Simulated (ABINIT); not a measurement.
InP (F-43m), treated twice.

The database entry behind the starting cell differs from later determinations by our own check (0.1 to 0.3 % short, probably kX units), so it need not match the best structure at ambient conditions.

```xyz
2
Lattice="0.0000 2.9305 2.9305 2.9305 0.0000 2.9305 2.9305 2.9305 0.0000" Properties=species:S:1:pos:R:3 pbc="T T T"
In    0.0000    0.0000    0.0000
P     1.4652    1.4652    1.4653
```

The cell and positions come from the Crystallography Open Database and are kept as given unless a step says otherwise.

The first (ABINIT, G0W0 on PBE, norm-conserving files, 4×4×4 mesh, 94 bands, screening to 136.1 eV, Godby-Needs plasmon pole) moved the gap on the mesh from 0.71 eV to 1.37 eV.

What gap does the second give (ABINIT, QSGW on PBE, norm-conserving files, 4×4×4 mesh, 94 bands, screening to 136.1 eV, Godby-Needs plasmon pole, carried to self-consistency)?

1.57 eV, that is +0.20 eV from the first. Updating levels and orbitals weakens the screening, and without vertex terms the gap overshoots.

The 4×4×4 mesh is coarse for this cell, which bears on the long-range parts of exchange and screening.

The RPA ε∞ on this mesh reaches over 25; with a narrow direct gap a coarse mesh can overstate it, and the correction is then too small.

Measured cost of this study's runs, whether or not they are used above (ABINIT, PBE, InP, 2 atoms, cutoff 33 Ha), all on 8 MPI ranks of AMD EPYC 9R45 (Zen 5), shared host:

| run | k-mesh | bands | screening cutoff | frequencies | runs | wall time |
| --- | --- | --- | --- | --- | --- | --- |
| SCF | 6×6×6 | – | – | – | 1 | 4.7 s |
| states at fixed density | 4×4×4 | 102 | – | – | 1 | 12 s |
| screening | 4×4×4 | 94 | 5 Ha | plasmon pole | 1 | 7.3 s |
| G0W0 self-energy | 4×4×4 | 94 | 5 Ha | plasmon pole | 1 | 2.9 s |
| QSGW self-energy, one cycle | 4×4×4 | 94 | 5 Ha | plasmon pole | 5 | 40 to 42 s each |
| screening, one cycle | 4×4×4 | 94 | 5 Ha | plasmon pole | 8 | 2.6 to 6.4 s each |

Each time is that of one step. Some steps read the files of earlier runs, which need not all be listed here.

[Paths, hosts, dates, memory and timing lines, banners, echoed tables and standing remarks are left out of the program output.]

[Logs are printed without paths, hosts, clocks, repeated set-up lines and the standing remarks that a program may print on its own settings, such as how far it seeks lower states.]

[Runs of the session that timed out or met a known fault of the program may be left out.]

[Hosts, paths, dates, database ids (printed as entryN), source tags and the programs' standing remarks are cut or masked in the printed files.]

[G0W0 gaps are taken among the corrected bands and points alone; a level outside them can change the order at an edge.]

[Where the unnamed code stands beside ABINIT at settings called matched, ABINIT's density can come from a denser mesh and the files from another edition; pairs whose starting gaps differed by over 0.03 eV were left out, so agreement reads better than it is.]
